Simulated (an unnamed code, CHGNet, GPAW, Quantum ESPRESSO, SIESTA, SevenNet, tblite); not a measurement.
# Quantum ESPRESSO on P3N5 (Imm2) (96 atoms): settings against a plane-wave reference

Wanted: Quantum ESPRESSO inputs and outputs for P3N5 (Imm2) (96 atoms), checked against a plane-wave reference.

Main program and level: Quantum ESPRESSO 7.5; the method is named at each step.

### 1. The structure

The cell holds 96 atoms: 36 P and 60 N. Its edges and angles: a = 7.839 Å, b = 12.872 Å, c = 8.801 Å, α = 90.0°, β = 90.0°, γ = 90.0°. It derives from P3N5 (Imm2), repeated 3×1×2. P3N5, space group Imm2, structure from the Crystallography Open Database, 3 x 1 x 2 conventional cells; positions as listed. Then every atom was moved at random, 0.02 Å r.m.s. a Cartesian component.

The yardstick, on the same geometry:

* method: Kohn-Sham DFT, PBE, PAW, plane waves (unnamed code); cutoff 420 eV, Γ point, fermi-dirac smearing of 0.05 eV; PAW set soft_2
* r.m.s. force component: 1.296 eV/Å
* longest force: 3.88 eV/Å
* pressure: 7.615 GPa
* gap (highest filled to lowest empty level): 2.546 eV
* SCF cycles: 7
* time: 11 s on 4 threads of Arm Neoverse V2, shared host
* CPU time: 42 s

### 2. PBE, sssp-1.3.0-efficiency, 60/480 Ry

Method: Kohn-Sham DFT, PBE, SSSP efficiency 1.3.0 pseudopotentials, plane waves.

pw.in

```
&control
  calculation = 'scf'
  pseudo_dir = './pseudo'
  outdir = './tmp'
  disk_io = 'none'
  tprnfor = .true.
  tstress = .true.
/
&system
  ibrav = 0
  nat = 96
  ntyp = 2
  ecutwfc = 60
  ecutrho = 480
  nosym = .true.
  occupations = 'smearing'
  smearing = 'fd'
  degauss = 0.003675
/
&electrons
  conv_thr = 4.8e-07
  electron_maxstep = 100
  mixing_beta = 0.2
  mixing_mode = 'local-TF'
  diagonalization = 'david'
/
ATOMIC_SPECIES
P 30.974 P.upf
N 14.007 N.upf
CELL_PARAMETERS angstrom
7.83930 0.00000 0.00000
0.00000 12.87210 0.00000
0.00000 0.00000 8.80060
ATOMIC_POSITIONS crystal
P 0.99881 0.32021 0.26868
P 0.00218 0.68041 0.26958
P 0.16772 0.81976 0.02129
P 0.16417 0.18182 0.01962
P 0.00264 0.00269 0.34261
P 0.16467 0.49899 0.08881
N 0.16538 0.39460 0.20852
N 0.16643 0.60650 0.21281
N 0.00025 0.89467 0.45687
N 0.99612 0.10473 0.45742
N 0.16904 0.99994 0.23908
N 0.99641 0.50384 0.49418
N 0.00110 0.22321 0.14228
N 0.00410 0.77179 0.14171
N 0.16869 0.72593 0.39125
N 0.16414 0.27365 0.39124
P 0.99935 0.31854 0.76830
P 0.99443 0.68223 0.76864
P 0.16742 0.81960 0.52249
P 0.16661 0.17929 0.52320
P 0.99916 0.99986 0.84407
P 0.16756 0.50106 0.59563
N 0.16540 0.39225 0.71140
N 0.16734 0.60620 0.71164
N 0.00373 0.89394 0.95892
N 0.00231 0.10370 0.96274
N 0.16614 0.00021 0.74240
N 0.00450 0.49841 0.98987
N 0.99943 0.22544 0.64419
N 0.99963 0.77302 0.64146
N 0.16549 0.72350 0.88905
N 0.16715 0.27390 0.89241
P 0.34055 0.31743 0.27149
P 0.33090 0.68096 0.27232
P 0.49816 0.81940 0.02337
P 0.49362 0.18100 0.01840
P 0.33345 0.00042 0.34881
P 0.49994 0.49964 0.09492
N 0.49735 0.39659 0.20743
N 0.49986 0.60759 0.21005
N 0.33029 0.89460 0.46506
N 0.33134 0.10288 0.45883
N 0.49811 0.99944 0.24247
N 0.34095 0.49974 0.49170
N 0.33226 0.22687 0.13953
N 0.33316 0.77140 0.14120
N 0.50055 0.72477 0.39459
N 0.50030 0.27400 0.38795
P 0.33584 0.31667 0.77125
P 0.33245 0.68124 0.77345
P 0.49932 0.81599 0.52158
P 0.50122 0.17920 0.52482
P 0.32800 0.99922 0.84627
P 0.50283 0.49857 0.59632
N 0.49868 0.39498 0.71170
N 0.50435 0.60283 0.71215
[... 36 atom lines left out ...]
N 0.66704 0.22313 0.64134
N 0.66921 0.77413 0.63792
N 0.83343 0.72904 0.89243
N 0.83163 0.27508 0.89143
K_POINTS gamma
```

Command:

```sh
> OMP_NUM_THREADS=1 mpirun -np 4 pw.x -in pw.in > output.txt
```

The program printed:

```text
Program PWSCF
     gamma-point specific algorithms are used
     one sub-group per band group will be used
     scalapack distributed-memory algorithm (size of sub-group:  2*  2 procs)
     Parallelization info
     sticks:   dense  smooth     PW     G-vecs:    dense   smooth      PW
     Min        3440    1720    430               266050    94040   11758
     Max        3444    1723    432               266056    94046   11760
     Sum       13767    6887   1723              1064209   376173   47035
     bravais-lattice index     =            0
     lattice parameter (alat)  =      14.8141  a.u.
     unit-cell volume          =    5992.8799 (a.u.)^3
     number of atoms/cell      =           96
     number of atomic types    =            2
     number of electrons       =       480.00
     number of Kohn-Sham states=          288
     kinetic-energy cutoff     =      60.0000  Ry
     charge density cutoff     =     480.0000  Ry
     scf convergence threshold =      4.8E-07
     mixing beta               =       0.2000
     number of iterations used =            8  local-TF  mixing
     Exchange-correlation= PBE
                           (   1   4   3   4   0   0   0)
     crystal axes: (cart. coord. in units of alat)
               a(1) = (   1.000000   0.000000   0.000000 )
               a(2) = (   0.000000   1.641996   0.000000 )
               a(3) = (   0.000000   0.000000   1.122626 )
     reciprocal axes: (cart. coord. in units 2 pi/alat)
               b(1) = (  1.000000  0.000000  0.000000 )
               b(2) = (  0.000000  0.609015  0.000000 )
               b(3) = (  0.000000  0.000000  0.890769 )
     PseudoPot. # 1 for P :
     Pseudo is Ultrasoft + core correction, Zval =  5.0
     PseudoPot. # 2 for N :
     Pseudo is Ultrasoft + core correction, Zval =  5.0
     atomic species   valence    mass     pseudopotential
     P                 5.00    30.97400     P ( 1.00)
     N                 5.00    14.00700     N ( 1.00)
     No symmetry found
   Cartesian axes
     number of k points=     1  Fermi-Dirac smearing, width (Ry)=  0.0037
                       cart. coord. in units 2pi/alat
        k(    1) = (   0.0000000   0.0000000   0.0000000), wk =   2.0000000
     Dense  grid:   532105 G-vectors     FFT dimensions: ( 108, 180, 120)
     Smooth grid:   188087 G-vectors     FFT dimensions: (  75, 120,  90)
     Initial potential from superposition of free atoms
     starting charge     479.9938, renormalised to     480.0000
     Starting wfcs are  384 randomized atomic wfcs
     Self-consistent Calculation
     iteration #  1     ecut=    60.00 Ry     beta= 0.20
     total energy              =   -1720.48072153 Ry
     estimated scf accuracy    <      24.31946121 Ry
     iteration #  2     ecut=    60.00 Ry     beta= 0.20
     total energy              =   -1714.22922576 Ry
     estimated scf accuracy    <      14.20473286 Ry
     iteration #  3     ecut=    60.00 Ry     beta= 0.20
     total energy              =   -1717.23989607 Ry
     estimated scf accuracy    <       0.37201147 Ry
     iteration #  4     ecut=    60.00 Ry     beta= 0.20
     total energy              =   -1717.53706541 Ry
     estimated scf accuracy    <       0.74516981 Ry
     iteration #  5     ecut=    60.00 Ry     beta= 0.20
     total energy              =   -1717.56253793 Ry
     estimated scf accuracy    <       0.21533036 Ry
     iteration #  6     ecut=    60.00 Ry     beta= 0.20
     total energy              =   -1717.58627835 Ry
     estimated scf accuracy    <       0.06970901 Ry
[...]
total energy              =   -1717.56673024 Ry
[...]
iteration # 21     ecut=    60.00 Ry     beta= 0.20
     total energy              =   -1717.56672982 Ry
     estimated scf accuracy    <       0.00000107 Ry
     iteration # 22     ecut=    60.00 Ry     beta= 0.20
     total energy              =   -1717.56672969 Ry
     estimated scf accuracy    <       0.00000156 Ry
     iteration # 23     ecut=    60.00 Ry     beta= 0.20
     End of self-consistent calculation
          k = 0.0000 0.0000 0.0000 ( 23518 PWs)   bands (ev):
   -11.4487 -11.1477 -10.6821 -10.6757 -10.4899 -10.1982 -10.1707  -9.6861
    -9.5675  -9.3746  -9.3151  -9.2737  -9.1644  -9.1013  -9.0233  -9.0016
    -8.9610  -8.8505  -8.7915  -8.7362  -8.6729  -8.4690  -8.4466  -8.3236
    -8.3109  -7.9053  -7.6390  -7.5734  -7.5524  -7.4599  -7.3744  -7.3134
    -7.2918  -7.2043  -6.5451  -6.4716  -6.3357  -6.2469  -6.1970  -6.1338
    -6.0722  -5.8687  -5.7745  -5.7667  -5.5364  -5.5043  -5.4331  -5.4215
[...]
14.5095  14.7650  14.7979  15.1847  15.2305  15.5113  15.7358  15.7654
    15.8336  15.8495  15.8783  15.9577  16.0122  16.1487  16.2210  16.3000
    16.3251  16.3659  16.4865  16.5475  16.5687  16.6545  16.7391  16.7539
     the Fermi energy is    11.5503 ev
!    total energy              =   -1717.56673010 Ry
     estimated scf accuracy    <       0.00000021 Ry
     smearing contrib. (-TS)   =      -0.00000000 Ry
     internal energy E=F+TS    =   -1717.56673010 Ry
     The total energy is F=E-TS. E is the sum of the following terms:
     one-electron contribution =     -89.94356058 Ry
     hartree contribution      =     365.97692782 Ry
     xc contribution           =    -499.97641406 Ry
     ewald contribution        =   -1493.62368327 Ry
     convergence has been achieved in  23 iterations
     Forces acting on atoms (cartesian axes, Ry/au):
     atom    1 type  1   force =     0.04896688   -0.06897521    0.09020872
     atom    2 type  1   force =    -0.01763245    0.04450336    0.10393698
     atom    3 type  1   force =    -0.03122253   -0.10136636    0.06968350
     atom    4 type  1   force =     0.01454345    0.02135705    0.09551156
     atom    5 type  1   force =    -0.04720602   -0.06110105   -0.03553180
     atom    6 type  1   force =     0.07502827    0.00664092    0.12166212
[...]
atom   94 type  2   force =    -0.00944774    0.01402724   -0.00160938
     atom   95 type  2   force =    -0.00471370   -0.10008359   -0.09727593
     atom   96 type  2   force =     0.02463064    0.04952237   -0.06405366
     Total force =     0.865981     Total SCF correction =     0.000577
     Computing stress (Cartesian axis) and pressure
          total   stress  (Ry/bohr**3)                   (kbar)     P=       79.96
   0.00096175   0.00002608   0.00009579          141.48        3.84       14.09
   0.00002608   0.00052155   0.00002912            3.84       76.72        4.28
   0.00009579   0.00002912   0.00014739           14.09        4.28       21.68
     Message from routine punch:
     Nothing written, as per user request (disk_io='none')
```

Hardware: 4 MPI ranks of Arm Neoverse V2, shared host.

Banners, paths, timers and routine set-up lines are dropped from the logs unmarked, and long logs keep their key lines alone; longer cuts are marked.

Against the reference:

```
r.m.s. force component                           : 1.312 eV/Å
r.m.s. difference of force components            : 27.62 meV/Å
longest difference of force vectors              : 107.2 meV/Å
force difference over r.m.s. force               : 2.131 %
slope of forces against the reference's          : 1.012
correlation of force components                  : 0.9999
gap (highest filled to lowest empty level) : 2.542 eV
gap difference                                   : -0.0042 eV
pressure                                         : 7.996 GPa
pressure difference                              : 0.381 GPa
```

Length of the force difference by element (eV/Å):

| element | atoms | mean | most |
| --- | --- | --- | --- |
| N | 60 | 0.036 | 0.11 |
| P | 36 | 0.052 | 0.093 |

Levels nearest the highest filled one (eV from it): -1.18, -1.15, -1.06, -1.05, -0.86, -0.83, -0.79, -0.72, -0.65, -0.52, -0.40, 0.00, 2.54, 2.73, 2.76, 2.79, 2.94, 3.03, 3.21, 3.27, 3.41, 3.44, 3.45, 3.57.

Local excerpt of 9 atoms (numbers count through the whole input) about N44, which has 2 bonded neighbours where the commonest count for N is 3; x, y, z are measured from there.

| atom | x | y | z | distance (Å) | bonds | Fx | Fy | Fz (eV/Å) |
| --- | --- | --- | --- | --- | --- | --- | --- | --- |
| N44 | 0.00 | 0.00 | 0.00 | 0.00 | 2 | -2.45 | -0.04 | 0.90 |
| P54 | 1.27 | -0.02 | 0.92 | 1.57 | 4 | -0.01 | 0.60 | 0.16 |
| P22 | -1.36 | 0.02 | 0.91 | 1.64 | 4 | 0.23 | -0.13 | -0.65 |
| N76 | 2.57 | 0.02 | -0.01 | 2.57 | 2 | -1.64 | -0.34 | 0.14 |
| N55 | 1.24 | -1.35 | 1.94 | 2.66 | 3 | 0.95 | 0.95 | -0.82 |
| N56 | 1.28 | 1.33 | 1.94 | 2.68 | 3 | -0.37 | -0.49 | 0.05 |
| N12 | -2.70 | 0.05 | 0.02 | 2.70 | 2 | 1.27 | -0.24 | 0.71 |
| N24 | -1.36 | 1.37 | 1.94 | 2.73 | 3 | -0.30 | -2.11 | -1.21 |
| N23 | -1.38 | -1.38 | 1.93 | 2.75 | 3 | 0.68 | 2.16 | -1.23 |

Forces lie 2.1 % from the reference's.

### 3. Outcome

```
force difference from the reference : QE PBE, sssp-1.3.0-efficiency, 60/480 Ry, 2.1 %
```

In words: PBE on plane waves or a grid with other potentials, cutoffs or grids differs from the reference by 2.1 % (QE PBE, sssp-1.3.0-efficiency, 60/480 Ry) of the r.m.s. force; this holds the reference's own error, so differences of a few per cent don't tell which side is nearer the exact PBE result (QE's 60 Ry are 816 eV, against the reference's 420 eV). PBE gaps agree with the reference's 2.55 eV within 0.005 eV. These are spacings on the run's k-points, which needn't hold the band edges. The reference's stress is far from hydrostatic: its diagonal is 13.4, 7.5, 2.0 GPa, compression counted positive. The reference's pressure of 7.6 GPa belongs to a cell and atoms that aren't relaxed at this level. The electronic-structure runs sample only Γ, in a cell whose shortest periodic width is 8 Å.

[Also dropped from logs without a mark: logging warnings of Python, and SIESTA's first energy breakdown and zero terms.]

[Logs are printed without paths, hosts, clocks, repeated set-up lines and the standing remarks that a program may print on its own settings, such as how far it seeks lower states.]

[Hosts, paths, dates, database ids (printed as entryN), source tags and the programs' standing remarks are cut or masked in the printed files.]
